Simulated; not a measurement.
# Free carriers and the phonons of BAs (F-43m), part 2 of 2

Aim: how far do free carriers move the optical modes of BAs (F-43m)?

DFT LDA, scalar-relativistic, plane waves, PAW; PAW set soft_1.

So far. Step 3 (Tight relaxation): The forces vanish by symmetry and the pressure is 0.009 GPa, within the tolerances set. The cell now holds 13.24 Å³/atom. Step 4 (Ground state of a member: no carriers): The forces vanish by symmetry. The relaxed cell has a = 4.732 Å (conventional setting).

## 5. Modes of this member: no carriers

Phonons follow from the second derivative of the energy, found here by linear response.

The zone-centre modes follow for no carriers.

The input, input.yaml:

```yaml
crystal:
  lattice:
    - [0.0, 2.3658309556, 2.3658309556]
    - [2.3658309556, 0.0, 2.3658309556]
    - [2.3658309556, 2.3658309556, 0.0]
  atoms:
    - { symbol: B, position: [0.0, 0.0, 0.0] }
    - { symbol: As, position: [0.75, 0.75, 0.75] }
kpoints:
  mp_grid: { grid: [36, 36, 36] }
hamiltonian:
  xc: lda
  pseudopotentials: { kind: paw, paw: { folder: soft_1 }, xc_functional: pbe }
scf:
  occupations: { method: fermi_dirac, width: 0.03 }
output:
  eigenvalues: true
phonons:
  method: dfpt
```

Run with:

```console
> dft run input.yaml --threads 8 --pin off --max-ram 16384MiB --backend cpu --events-out ev --progress --plain --runs-dir out
```

Numbers of over 12 decimals in the logs are rounded to 6 here.

The log of the run:

```text
zone centre: on kpoints.mp_grid the ground state, and the responses unless they are solved on pairs of k-points, stand on 3349 of the mesh's 46656 k-points, reduced under 8 symmetry operations, with k and −k counted as one. Each operation leaves every solved displacement unchanged or reverses it
[...]
Crystal: 2 atoms, lattice volume = 26.484 Å³
Basis set: ecut = 420 eV, 531 PW (Γ), exchange–correlation on 48×48×48 points (8 copies of the dense FFT grid, shifted against one another)
Bands: 13, of which v1, the nominal top of the filled ones, is band 9 counted from 1 (8 counted from 0)
Symmetry: 24 space group operations
k-points: 3349 of 46656 (irreducible under 8 space group operations, time reversal used)
[...]
SCF iter   1: F=—  HF=-4924.241091 eV  |F-HF|=—  |Δ(HF+E_count)|=         —  Δρ=7.88e-2  dr2=2.11e0  ethr=3.10e-3  ⟨swp⟩=5.8  Hψ=250088  notcnv=0
[...]
SCF iter   9: F=-4923.535351 eV  HF=-4923.535351 eV  |F-HF|=1.82e-12  |Δ(HF+E_count)|=  7.28e-12  Δρ=1.10e-8  dr2=2.25e-14  ethr=1.00e-12  ⟨swp⟩=5.2  Hψ=186815  notcnv=0
SCF 1 converged in 9 iterations: F = -4923.535351 eV  dr2 = 2.25e-14
[...]
DFPT response loops at Γ: preconditioner auto → none (the input reference at scf.mixing.eps_inf says where Resta's filter doesn't serve); β = 0.50; Broyden in place of MSR1
SCF converged after 9 iterations
Free energy (F): -4923.535351 eV
[...]
Internal energy: -4923.535351 eV  (E = F + TS)
E sigma→0 (E₀):  -4923.535351 eV
Fermi energy:    11.410078 eV
[...]
--- Band table (eV; the first three rows and the last of 3349) ---
  k-point 0: bands = [... 5 lower, -4.7899, 10.8612, 10.8612, 10.8612, 14.1508, 14.1508, 14.1508, 15.8721]
  k-point 1: bands = [... 5 lower, -4.7769, 10.7205, 10.8334, 10.8334, 14.1869, 14.1869, 14.1925, 15.9390]
  k-point 2: bands = [... 5 lower, -4.7380, 10.3435, 10.7546, 10.7546, 14.2738, 14.2901, 14.2901, 16.1393]
  k-point 3348: bands = [... 5 lower, -0.3560, 2.8085, 5.1896, 5.4934, 16.0706, 16.8735, 17.6338, 18.0903]
--- Phonons (Γ-DFPT): 2 representative perturbations + reference, on 3349 of 46656 k-points (Σ response iterations 6) ---
  k mesh reduced under 8 symmetry operations, with k and −k counted as one. Each operation leaves every solved displacement unchanged or reverses it
  ASR residual: 3.838e-6 → 0.000e0 eV/Å²; symmetrization residual: 5.906e-7 eV/Å²
  ASR residual per site (eV/Å²): 1.72e-6 3.84e-6
  Γ frequencies (cm⁻¹): 0.00 0.00 0.00 699.91 699.91 699.91
  non-analytic LO–TO correction: not included (Born effective charges unavailable; polar crystals: no LO–TO splitting at Γ)
```

Elapsed: 94 s, on 8 threads of Arm Neoverse N1, shared host; peak memory 3.4 GiB.

Numbers from this step:

- sum-rule residual before enforcement: 3.84e-6 eV/Å²
- point group: -43m
- highest optical mode at the zone centre (no LO-TO term): 699.9 cm⁻¹
- lowest optical zone-centre mode: 699.9 cm⁻¹

Without the LO-TO term. Patterns of degenerate modes are one choice out of their space. The modes at Γ (shares of kinetic energy by element, %):

```
mode  frequency (cm⁻¹)  symmetry  B %  As %
   1               0.0  acoustic   13    87
   2               0.0  acoustic   13    87
   3               0.0  acoustic   13    87
   4             699.9        T2   87    13
   5             699.9        T2   87    13
   6             699.9        T2   87    13
```

Displacements in mode 6 (699.9 cm⁻¹), the largest set to 1:
```
B1   0.00  0.00  1.00
As2  0.00  0.00 -0.14
```

The optical mode without the LO-TO term lies at 699.9 cm⁻¹.

## 6. Ground state of a member: 15 × 10²⁰ holes per cm³

The cell of the neutral crystal is kept with 15 × 10²⁰ holes per cm³, balanced by a uniform background. The bands are sampled on 36×36×36 points with Fermi-Dirac filling of 0.03 eV.

input.yaml, as its differences from that of step 5:

```diff
@@ -8,2 +8,3 @@
     - { symbol: As, position: [0.75, 0.75, 0.75] }
+total_charge: 0.039726
 kpoints:
@@ -16,4 +17,4 @@
 output:
+  forces: true
+  stress: true
   eigenvalues: true
-phonons:
-  method: dfpt
```

The log of the run:

```text
[...]
Crystal: 2 atoms, lattice volume = 26.484 Å³
Basis set: ecut = 420 eV, 531 PW (Γ)
Bands: 13, of which v1, the nominal top of the filled ones, is band 9 counted from 1 (8 counted from 0)
Symmetry: 24 space group operations
[...]
k-points: 1240 of 46656 (time reversal used)
[...]
--- Band table (eV; the first three rows and the last of 1240) ---
  k-point 0: bands = [... 5 lower, -4.7891, 10.8492, 10.8492, 10.8492, 14.1537, 14.1537, 14.1537, 15.8617]
  k-point 1: bands = [... 5 lower, -4.7761, 10.7092, 10.8216, 10.8216, 14.1897, 14.1897, 14.1948, 15.9286]
  k-point 2: bands = [... 5 lower, -4.7372, 10.3336, 10.7432, 10.7432, 14.2751, 14.2925, 14.2925, 16.1291]
  k-point 1239: bands = [... 5 lower, -0.3615, 2.8021, 5.1959, 5.4973, 16.0776, 16.8669, 17.6505, 18.0930]
[key lines of the parts left out:]
SCF converged after 7 iterations
Free energy (F): -4923.956323 eV
Fermi energy:    10.425703 eV
P = ⅓ Tr σ = 0.4371 GPa (4.371 kbar)
```

Run time: 9.2 s. Hardware: 8 threads; peak memory 0.81 GiB.

The forces vanish by symmetry.

## 7. Zone-centre modes of the member: 15 × 10²⁰ holes per cm³

The zone-centre modes follow for 15 × 10²⁰ holes per cm³.

input.yaml, as its differences from that of step 6:

```diff
@@ -17,4 +17,4 @@
 output:
-  forces: true
-  stress: true
   eigenvalues: true
+phonons:
+  method: dfpt
```

The log of the run:

```text
[...]
Crystal: 2 atoms, lattice volume = 26.484 Å³
Basis set: ecut = 420 eV, 531 PW (Γ), exchange–correlation on 48×48×48 points (8 copies of the dense FFT grid, shifted against one another)
Bands: 13, of which v1, the nominal top of the filled ones, is band 9 counted from 1 (8 counted from 0)
Symmetry: 24 space group operations
k-points: 3349 of 46656 (irreducible under 8 space group operations, time reversal used)
[...]
k-point 1: bands = [... 5 lower, -4.7761, 10.7092, 10.8216, 10.8216, 14.1897, 14.1897, 14.1948, 15.9286]
  k-point 2: bands = [... 5 lower, -4.7372, 10.3336, 10.7432, 10.7432, 14.2751, 14.2925, 14.2925, 16.1291]
  k-point 3348: bands = [... 5 lower, -0.3615, 2.8021, 5.1959, 5.4973, 16.0776, 16.8669, 17.6505, 18.0930]
[...]
ASR residual: 3.065e-5 → 0.000e0 eV/Å²; symmetrization residual: 5.231e-7 eV/Å²
  ASR residual per site (eV/Å²): 3.07e-5 3.37e-6
  Γ frequencies (cm⁻¹): 0.00 0.00 0.00 627.65 627.65 627.65
[...]
[key lines of the parts left out:]
SCF converged after 9 iterations
Free energy (F): -4923.956324 eV
Fermi energy:    10.425697 eV
```

Elapsed: 95 s, on 8 threads; peak memory 3.5 GiB.

Numbers from this step:

```yaml
sum_rule_residual_before_enforcement: 3.07e-5 eV/Å²
highest_optical_mode_at_the_zone_centre_no_lo_to_term: 627.6 cm⁻¹
lowest_optical_zone_centre_mode: 627.6 cm⁻¹
```

Without the LO-TO term. Patterns of degenerate modes are one choice out of their space. Modes at Γ, with each element's share of the kinetic energy:

```
mode  frequency (cm⁻¹)  symmetry  B %  As %
   1               0.0  acoustic   13    87
   2               0.0  acoustic   13    87
   3               0.0  acoustic   13    87
   4             627.6        T2   87    13
   5             627.6        T2   87    13
   6             627.6        T2   87    13
```

The optical mode without the LO-TO term lies at 627.6 cm⁻¹.

Between step 5 and this run (carriers -15 × 10²⁰ cm⁻³) the value for the highest optical mode at the zone centre (no LO-TO term) moves from 700 cm⁻¹ to 628 cm⁻¹ (-10 %).

## 8. A check on a coarser mesh: 2 × 10²⁰ holes per cm³

To see what the mesh is worth, the run for 2 × 10²⁰ holes per cm³ is repeated on 29×29×29 points.

input.yaml, as its differences from that of step 7:

```diff
@@ -8,5 +8,5 @@
     - { symbol: As, position: [0.75, 0.75, 0.75] }
-total_charge: 0.039726
+total_charge: 0.005297
 kpoints:
-  mp_grid: { grid: [36, 36, 36] }
+  mp_grid: { grid: [29, 29, 29] }
 hamiltonian:
```

The log of the run:

```text
[...]
Crystal: 2 atoms, lattice volume = 26.484 Å³
Basis set: ecut = 420 eV, 531 PW (Γ), exchange–correlation on 48×48×48 points (8 copies of the dense FFT grid, shifted against one another)
Bands: 13, of which v1, the nominal top of the filled ones, is band 9 counted from 1 (8 counted from 0)
Symmetry: 24 space group operations
k-points: 1800 of 24389 (irreducible under 8 space group operations, time reversal used)
[...]
k-point 1: bands = [... 5 lower, -4.7698, 10.6464, 10.8171, 10.8171, 14.2064, 14.2064, 14.2117, 15.9738]
  k-point 2: bands = [... 5 lower, -4.7099, 10.1012, 10.6998, 10.6998, 14.3062, 14.3604, 14.3604, 16.2787]
  k-point 1799: bands = [... 5 lower, -0.3735, 2.8135, 5.1424, 5.5781, 16.0109, 16.8107, 17.5991, 18.2758]
[...]
ASR residual: 3.148e-5 → 0.000e0 eV/Å²; symmetrization residual: 4.682e-7 eV/Å²
  ASR residual per site (eV/Å²): 3.15e-5 1.96e-6
  Γ frequencies (cm⁻¹): 0.00 0.00 0.00 663.64 663.64 663.64
[...]
[key lines of the parts left out:]
SCF converged after 9 iterations
Free energy (F): -4923.592588 eV
Fermi energy:    10.744325 eV
```

It took 53 s on 8 threads; peak memory 2 GiB; 5.8 min of CPU time.

This step gave:

```
sum-rule residual before enforcement                    : 3.15e-5 eV/Å²
highest optical mode at the zone centre (no LO-TO term) : 663.6 cm⁻¹
lowest optical zone-centre mode                         : 663.6 cm⁻¹
```

The highest mode comes at 663.6 cm⁻¹, against 664.3 cm⁻¹ on 36×36×36 points.

## 9. A check on a coarser mesh: 10 × 10²⁰ holes per cm³

To see what the mesh is worth, the run for 10 × 10²⁰ holes per cm³ is repeated on 29×29×29 points.

input.yaml, as its differences from that of step 8:

```diff
@@ -8,3 +8,3 @@
     - { symbol: As, position: [0.75, 0.75, 0.75] }
-total_charge: 0.005297
+total_charge: 0.026484
 kpoints:
```

The log of the run:

```text
[...]
Crystal: 2 atoms, lattice volume = 26.484 Å³
Basis set: ecut = 420 eV, 531 PW (Γ), exchange–correlation on 48×48×48 points (8 copies of the dense FFT grid, shifted against one another)
Bands: 13, of which v1, the nominal top of the filled ones, is band 9 counted from 1 (8 counted from 0)
Symmetry: 24 space group operations
k-points: 1800 of 24389 (irreducible under 8 space group operations, time reversal used)
[...]
k-point 1: bands = [... 5 lower, -4.7694, 10.6405, 10.8108, 10.8108, 14.2078, 14.2078, 14.2128, 15.9683]
  k-point 2: bands = [... 5 lower, -4.7095, 10.0963, 10.6938, 10.6938, 14.3066, 14.3614, 14.3614, 16.2733]
  k-point 1799: bands = [... 5 lower, -0.3765, 2.8101, 5.1456, 5.5801, 16.0144, 16.8086, 17.6055, 18.2783]
[...]
ASR residual: 3.547e-5 → 0.000e0 eV/Å²; symmetrization residual: 4.462e-7 eV/Å²
  ASR residual per site (eV/Å²): 3.55e-5 8.58e-8
  Γ frequencies (cm⁻¹): 0.00 0.00 0.00 646.14 646.14 646.14
[...]
[key lines of the parts left out:]
SCF converged after 9 iterations
Free energy (F): -4923.817737 eV
Fermi energy:    10.528156 eV
```

Wall time 51 s (8 threads); peak memory 2 GiB; 5.6 min of CPU time.

This step gave:

```
sum-rule residual before enforcement                    : 3.55e-5 eV/Å²
highest optical mode at the zone centre (no LO-TO term) : 646.1 cm⁻¹
lowest optical zone-centre mode                         : 646.1 cm⁻¹
```

The highest mode comes at 646.1 cm⁻¹, against 637.4 cm⁻¹ on 36×36×36 points.

## 10. The series together

The members are set side by side, also those not shown above.

Electrons count positive and holes negative; without the LO-TO term; modes are tracked from the neutral crystal by their patterns, and those within 0.3 cm⁻¹ of each other stand once; the cell of the neutral crystal is kept and the atoms are relaxed where symmetry leaves them free; all runs use 36×36×36 k points and Fermi-Dirac smearing of 0.03 eV. Optical modes along the series:

```
carriers (10²⁰ cm⁻³)  mode 4 T2 (cm⁻¹)
                 -15             627.6
                 -10             637.4
                  -6             652.1
                  -4             655.5
                  -2             664.3
                  -1               675
                   0             699.9
```

## 11. What came out

| Quantity | Value |
| --- | --- |
| members | 7 |
| mode | mode 4 T2 |
| its frequency without carriers | 699.91 cm⁻¹ |
| its frequency at -15 × 10²⁰ cm⁻³ | 627.65 cm⁻¹ |

**Reading.** At 15 × 10²⁰ holes per cm³ the optical mode has moved by -72.26 cm⁻¹ from 699.91 cm⁻¹. At 2 and 10 × 10²⁰ cm⁻³ the coarser mesh moves the optical modes by up to 8.74 cm⁻¹, a measure of the error left by the mesh there. The response is adiabatic: the carriers follow the ions at once. Where they cannot, as for a zone-centre mode faster than their scattering, measured shifts differ, and line shapes are not given here. A static distortion lets holes move between the bands that it splits, which a fast mode allows only in part, so this softening can be well above the one seen in Raman spectra. The background stands for dopants without their size, scattering or local bonds, and the cell is that of the neutral crystal, although carriers also change the volume at rest, which would shift the modes as well. Spin-orbit coupling, which splits the valence bands that hold the holes, is left out. In a polar crystal the carriers also screen the field of the longitudinal modes, often the largest effect; only modes without that field are treated here. These are harmonic frequencies of a static lattice, with warm electrons: anharmonic shifts, linewidths and thermal expansion are left out. The PAW files were made for PBE; the program adapts parts of them to the functional of the run, but their partial waves stay those of PBE, an approximation that was not tested in this session. Only the zone centre was solved, so an instability at another wavevector cannot show here.

[Logs are printed without paths, hosts, clocks, repeated set-up lines and the standing remarks that a program may print on its own settings, such as how far it seeks lower states.]

[Hosts, paths, dates, database ids (printed as entryN), source tags and the programs' standing remarks are cut or masked in the printed files.]
